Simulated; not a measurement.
# C_Si (site 2) in SiC (P6_3mc), charge −2, part 2 of 2

Aim: the structure, spin and electronic states of C_Si (site 2) in SiC (P6_3mc) with charge −2. The model is a cell of 108 host atoms with 1 Si taken out and 1 C put in.

Plane-wave PAW DFT, r2SCAN; relaxation and single points of a defect supercell at fixed charge in a uniform background.

So far: Starting point; Relaxation, r2SCAN.

**2. Relaxation, r2SCAN (continued)**

Level of this step: plane-wave PAW DFT, r2SCAN; relaxation of all atoms of a defect supercell at fixed charge in a uniform background; PAW set soft_1.

Relaxation path:

| step | energy less that of the first step (eV) | largest force component (eV/Å) |
| --- | --- | --- |
| 1 | 0.0000 | 2.4840 |
| 2 | -3.4452 | 1.8127 |
| 3 | -4.8154 | 0.4328 |
| 4 | -4.8361 | 0.0536 |
| 5 | -4.8352 | 0.0551 |
| 6 | -4.8372 | 0.0048 |

Relaxation step 5 was tried and not accepted.

The atoms that moved most (Å, from the sites as typed, ahead of the random displacement, the mean shift of all atoms taken out):

```
atom      dx      dy      dz  length
 C59  -0.006   0.001   0.209   0.209
 C57   0.166  -0.095  -0.067   0.202
 C45   0.010   0.182  -0.068   0.195
 C93  -0.151  -0.097  -0.068   0.192
Si49   0.053  -0.030  -0.039   0.072
Si89  -0.028   0.015   0.051   0.059
 C67   0.041  -0.022  -0.034   0.057
 C92  -0.038   0.022   0.037   0.057
```

The largest force component ends at 0.0048 eV/Å, within the tolerance of 0.02 eV/Å. The energy fell by 4.84 eV, counted from the randomly displaced start.

Neighbours of C51 at the end:

```csv
atom,distance (Å)
C59,1.673
C57,1.686
C45,1.692
C93,1.694
Si89,3.018
Si49,3.020
Si101,3.031
Si53,3.033
Si37,3.037
Si85,3.038
Si3,3.045
Si15,3.045
Si63,3.045
Si99,3.046
Si39,3.047
Si87,3.049
```

Among the atoms that came to bonding distance: C45–C51 1.69 Å (from 1.88); C57–C51 1.69 Å (from 1.88); C59–C51 1.67 Å (from 1.89).

**3. Single point on the relaxed structure**

The relaxed structure is kept and the sampling changed to a 2×2×2 shifted mesh. This run also reports how far each state near the gap is spread, and the spin density at the nuclei.

The sampling is now a 2×2×2 shifted mesh.

The input, qm2_M2.point/input.yaml:

```yaml
crystal:
  checkpoint: "../qm2_M2.relax.run"
  host: checkpoint
total_charge: -2
basis:
  ecutwfc: 500
  xc_grid: 2
hamiltonian:
  xc: r2scan
  pseudopotentials: { kind: paw, paw: { folder: soft_1 } }
kpoints:
  mp_grid: { grid: [2, 2, 2], shift: [0.5, 0.5, 0.5] }
magnetization:
  spin_polarized: true
  initial_magnetization: 2
  spin_locking: { lock_magnetization: hard }
scf:
  occupations: { method: fermi_dirac, width: 0.01 }
  max_iter: 100
output:
  forces: true
  eigenvalues: true
  charged_corrections:
    epsilon: [7.09, 7.09, 7.35]
    static_epsilon: [10.43, 10.43, 10.95]
    defect_position: [0.555556, 0.444444, 0.666501]
  eigenstates: { localisation: true }
  populations: true
  efg: {}
checkpoint:
  read: "../qm2_M2.relax.run"
  write: "../qm2_M2.point.run"
  compress: false
  write_wavefunctions: false
  write_every: 100000
```

Command:

```console
dft run input.yaml --threads 8 --pin off --max-ram 15073MiB --backend cpu --events-out ev --progress --plain --runs-dir out
```

Numbers of over 12 decimals in the logs are rounded to 6 here.

What it wrote:

```text
[...]
crystal.checkpoint: the structure is that of <dir>, a `relax` run, at its step 6: its result, under r2scan at a charge of -2 e; 108 atoms read, 0 with a starting moment; crystal.structure_sha256 for this input is
[...]
Crystal: 108 atoms, lattice volume = 1116.095 Å³
Basis set: ecut = 500 eV, 28399 PW (Γ), exchange–correlation on 144×144×240 points (8 copies of the dense FFT grid, shifted against one another)
Bands: 326, of which v1, the nominal top of the filled ones, is band 217 counted from 1 (216 counted from 0)
Symmetry: 1 space group operations
[...]
k-points: 4 of 8 (time reversal used)
[...]
Stability of the state it starts from, as read at its close in the collinear treatment: not read, because the mixer in use, unlike msr1, does not test its closes by its own steps (another_mixer); its run was given moments
Starting moments: Σ|m| = 2 μB on 108 of 108 sites; this step starts from the density that it was given
[...]
SCF iter  11: F=-47716.381934 eV  HF=-47716.381934 eV  |F-HF|=9.39e-10  |Δ(HF+E_count)|=  9.60e-10  Δρ=5.50e-7 (↑5.50e-7 ↓4.92e-7)  dr2=1.17e-8  dr2_τ=4.70e-11  dr2_m=4.29e-10  M=2.000 μB ∫|m|=2.054 μB  ethr=9.57e-12  ⟨swp⟩=3.0  Hψ=5673  notcnv=0
SCF 1 converged in 11 iterations: F = -47716.381934 eV  dr2 = 1.17e-8
[...]
this state was not tested for a lower state beside it, because the mixer in use, unlike msr1, does not test its closes by its own steps (another_mixer; see scf.mixing.algorithm and scf.lower_state_search)
SCF converged after 11 iterations
Magnetization: 2.0000 μB (218.0000 up, 216.0000 down)
Absolute magnetization: 2.0608 μB (∫|ρ↑−ρ↓|, with the PAW one-centre terms)
[...]
Per-site moments (μB) at R_I (Å): [(0.00326253, 0.775540), (0.00384159, 0.775644), (0.00721434, 0.773733), [... 105 left out ...]
Free energy (F): -47716.381934 eV
[...]
Internal energy: -47716.381934 eV  (E = F + TS)
E sigma→0 (E₀):  -47716.381934 eV
Entropy (-TS):   -0.000000 eV (-0.000 meV/atom)
Fermi energy:    12.046426 (↑ 12.215841, ↓ 10.658282) eV
[...]
--- Forces (eV/Å), atoms counted from 1 ---
  atom   1  Si     0.04845303    -0.03898100    -0.00570943
  atom   2  Si    -0.03127979     0.02154418     0.04591474
  [... 34 atoms left out ...]
  atom  37  Si    -0.00056887    -0.02979191     0.01969895
  [... 7 atoms left out ...]
  atom  45  C     -0.16099048    -0.05375131    -0.05931062
  [... 3 atoms left out ...]
  atom  49  Si     0.05818632    -0.02115726     0.01942551
  [... 1 atom left out ...]
  atom  51  C      0.05182177    -0.02750188     0.04964584
  [... 1 atom left out ...]
  atom  53  Si     0.04803455    -0.08438941     0.13303390
  [... 3 atoms left out ...]
  atom  57  C     -0.07926706     0.04224095    -0.04446558
  [... 1 atom left out ...]
  atom  59  C     -0.04166823     0.05152811    -0.06038591
  [... 29 atoms left out ...]
  atom  89  Si     0.08026938    -0.05620505     0.08111315
  [... 3 atoms left out ...]
  atom  93  C     -0.05199136     0.14435374    -0.05309166
  [... 7 atoms left out ...]
  atom 101  Si     0.07876627    -0.00700367     0.12841928
  [... 7 atoms left out ...]
  max |Σ_I F_I| component: 6.86e-2 eV/Å
--- PAW observables at the nuclei: V_zz in 10²¹ V/m², potentials from the cell's mean, atoms counted from 1 ---
  [... 72 lines on atoms farther from the defect left out ...]
  atom  37  Si V_zz =    +0.655620   η = 0.4707   by run symmetry: allowed
            electrostatic potential = -1361.379279 V   contact ρ = 12851.121180 e/Å³   contact ρ_s (e/Å³): all electrons +0.100603, valence +0.099418
  [... 14 lines on atoms farther from the defect left out ...]
  atom  45  C  V_zz =    +2.292390   η = 0.0777   by run symmetry: allowed
[...]
atom  49  Si V_zz =    +0.549500   η = 0.2185   by run symmetry: allowed
[...]
atom  51  C  V_zz =    -0.113750   η = 0.4701   by run symmetry: allowed
[...]
atom  53  Si V_zz =    +0.648344   η = 0.4206   by run symmetry: allowed
[...]
atom  57  C  V_zz =    +2.259845   η = 0.0339   by run symmetry: allowed
[...]
atom  59  C  V_zz =    +2.189298   η = 0.0069   by run symmetry: allowed
[...]
atom  89  Si V_zz =    +0.527147   η = 0.0662   by run symmetry: allowed
[...]
atom  93  C  V_zz =    +2.306366   η = 0.0734   by run symmetry: allowed
[...]
atom 101  Si V_zz =    +0.659473   η = 0.4216   by run symmetry: allowed
[...]
F Makov-Payne    = n/a  (the rows are of the electrons' constant alone; dft place-levels tells what screens the charge)
[...]
--- Band table (eV; the first three rows and the last of 8) ---
[...]
[... further k-points left out ...]
--- Löwdin populations: 108 sites ---
  site symbol       q [e]    m [muB]
     0     Si      2.9484     0.0145
     1     Si      2.9538     0.0177
  [... 34 atoms left out ...]
    36     Si      2.9754     0.0138
  [... 7 atoms left out ...]
    44      C      4.7087     0.0136
  [... 3 atoms left out ...]
    48     Si      2.9742     0.0134
  [... 1 atom left out ...]
    50      C      3.9068     0.0230
  [... 1 atom left out ...]
    52     Si      2.9910     0.0214
  [... 3 atoms left out ...]
    56      C      4.7065     0.0098
  [... 1 atom left out ...]
    58      C      4.7073     0.0093
  [... 29 atoms left out ...]
    88     Si      2.9898     0.0195
  [... 3 atoms left out ...]
    92      C      4.7094     0.0136
  [... 7 atoms left out ...]
   100     Si      2.9910     0.0214
  [... 7 atoms left out ...]
  spilling = 0.010665 (of n_electrons = 434.000000)
```

Elapsed: 4.5 min, on 8 threads of Arm Neoverse V1, shared host; peak memory 11 GiB.

Under r2SCAN at a 2×2×2 shifted mesh the largest force component on this structure is 0.16 eV/Å, so it isn't at rest in these settings.

From eigenstates.tsv, first k-point; energies on the run's zero. The participation number counts the atoms that a state is spread over, of 108; bands count from 0.

```
spin  band  energy (eV)  occupation  participation  largest share on  share
down   210        8.602        1.00           75.7               C45   0.03
down   211        8.711        1.00           73.7               C79   0.02
down   212        8.840        1.00           75.7               C19   0.02
down   213        8.861        1.00           70.9               C45   0.03
down   214        8.954        1.00           82.0               C93   0.02
down   215        9.089        1.00           80.8               C93   0.02
down   216       12.140        0.00           99.8              Si87   0.02
down   217       12.188        0.00           94.0              Si28   0.02
down   218       12.451        0.00           95.9              Si39   0.02
down   219       12.516        0.00           91.5              Si87   0.02
down   220       12.731        0.00          104.5               C51   0.01
  up   212        8.825        1.00           75.7               C19   0.02
  up   213        8.845        1.00           71.1               C45   0.03
  up   214        8.937        1.00           82.0               C93   0.02
  up   215        9.075        1.00           80.8               C93   0.02
  up   216       12.037        1.00           99.6              Si87   0.02
  up   217       12.081        1.00           90.4              Si28   0.02
  up   218       12.351        0.00           95.5              Si39   0.02
  up   219       12.423        0.00           87.2              Si87   0.02
  up   220       12.650        0.00          104.7              Si64   0.01
  up   221       13.127        0.00           88.2               C51   0.04
  up   222       13.198        0.00           93.0               Si3   0.03
```

Under r2SCAN at the first k-point of a 2×2×2 shifted mesh, the highest filled state is spin up, spread over 90 of 108 atoms, and the lowest empty one, 0.06 eV above it, is spin down, spread over 100 of 108 atoms.

Löwdin populations of the atoms near the centre, and their excess over far atoms of the same element, which can also hold differences between inequivalent host sites (the log counts sites from 0):

| atom | distance from the centre (Å) | electrons | excess |
| --- | --- | --- | --- |
| C51 | 0.00 | 3.907 | -1.079 |
| C59 | 1.68 | 4.707 | -0.279 |
| C57 | 1.68 | 4.706 | -0.279 |
| C45 | 1.69 | 4.709 | -0.277 |
| C93 | 1.70 | 4.709 | -0.277 |
| Si49 | 3.02 | 2.974 | 0.008 |
| Si89 | 3.02 | 2.990 | 0.024 |
| Si53 | 3.03 | 2.991 | 0.025 |

The atoms' spheres hold 0.40 of the 2 μB, none over 0.02 μB.

Isotropic hyperfine couplings from the contact spin densities (Fermi contact term with core polarisation, no dipolar part), the largest:

```
atom  isotope  distance from the centre (Å)  contact spin density (e/Å³)  A (MHz)
 C93      13C                          1.70                        0.267     22.3
 C45      13C                          1.69                        0.266     22.2
 C57      13C                          1.68                        0.206     17.1
 C59      13C                          1.68                        0.198     16.5
 C22      13C                          7.57                        0.188     15.7
 C70      13C                          7.57                        0.188     15.7
 C58      13C                          6.92                        0.181     15.1
 C72      13C                          7.35                        0.181     15.1
 C24      13C                          7.35                        0.181     15.0
 C84      13C                          6.70                        0.178     14.8
```

From the caveats of place-levels on the r2SCAN run of this state at a 2×2×2 shifted mesh, each cut to its opening words:

- charge −2 (2 μB): it parts from the run at its places by a charge that spreads by about 3.6 Å along one vector (1.4 Å or more is wide), by its potential at epsilon [7.09, 7.09, [...]
- charge −2 (2 μB): its alignment with the host at atomic sites is doubtful: the mean over the far sites moves by -0.2022 eV from their farther parts to their nearer, more than [...]
- charge −2 (2 μB): its sublattices stand up to 0.0222 Å off the host's, which by the two runs' forces adds about +0.03 eV to its energy against the host's, and moves the band [...]
- charge −2 (2 μB): its moments are held at its close (magnetization.spin_locking), by a field of 0.035 eV a Bohr magneton, and its energy and levels are of the state that this [...]
- charge −2 (2 μB): flagged: stability check not made

**4. Results**

```
charge                                                                 : −2
total moment                                                           : 2.00 μB, locked in the input
energy over the lowest state of this charge, uncorrected               : 0.03 eV
energy gained in the first finished relaxation of this state as set up : 4.84 eV, from the randomly displaced start
largest displacement from the ideal sites                              : 0.21 Å
neighbours of C51                                                      : C 1.67, C 1.69, C 1.69, C 1.69, Si 3.02, Si 3.02, Si 3.03, Si 3.03, Si 3.04, Si 3.04, Si 3.05, Si 3.05, Si 3.05, Si 3.05 Å
move of C51 off its site                                               : 0.01 Å
highest filled state at the first k-point                              : spin up, spread over 90 of 108 atoms
lowest empty state at the first k-point                                : 0.06 eV above it, spin down, spread over 100 of 108 atoms
```

**Reading.** At charge −2 the cell relaxes by 4.84 eV from its start (a figure that depends in part on that start) in its first finished relaxation; after the last one (r2SCAN) atoms stand up to 0.21 Å from the ideal sites; at the first k-point the highest filled state is spread over 90 of 108 atoms and the lowest empty one lies 0.06 eV above it. place-levels (r2SCAN) holds charge −2 at 0 μB (lowest) and 2 μB (0.02 eV over the lowest), and puts (−1/−2) at 2.44 eV (with band filling) above the valence top, with a gap of 2.37 eV. Another run of this charge, with another spin or start, lies 0.03 eV lower under r2SCAN at a 2×2×2 shifted mesh, a margin that sampling or further relaxation can turn. The energy fell by 4.837 eV from the randomly displaced start; against the sites as typed, C59 ends farthest off, by 0.21 Å, once the mean shift is taken out. Under r2SCAN the spin or a carrier reads as spread out; as far as it is, those hyperfine couplings shrink as the cell grows and aren't those of a centre alone. Limits: r2SCAN makes the gap too small and tends to spread out bound carriers; force components of up to 0.16 eV/Å remain in a run at the final settings.

[Logs are printed without paths, hosts, clocks, repeated set-up lines and the standing remarks that a program may print on its own settings, such as how far it seeks lower states.]

[Hosts, paths, dates, database ids (printed as entryN), source tags and the programs' standing remarks are cut or masked in the printed files.]

[A defect's name tells the site on which it was built; relaxed atoms can leave that site.]

[For some hosts the program warned that the k-mesh of the response run may be too coarse for force constants and the static dielectric constant; such warnings are not shown here.]
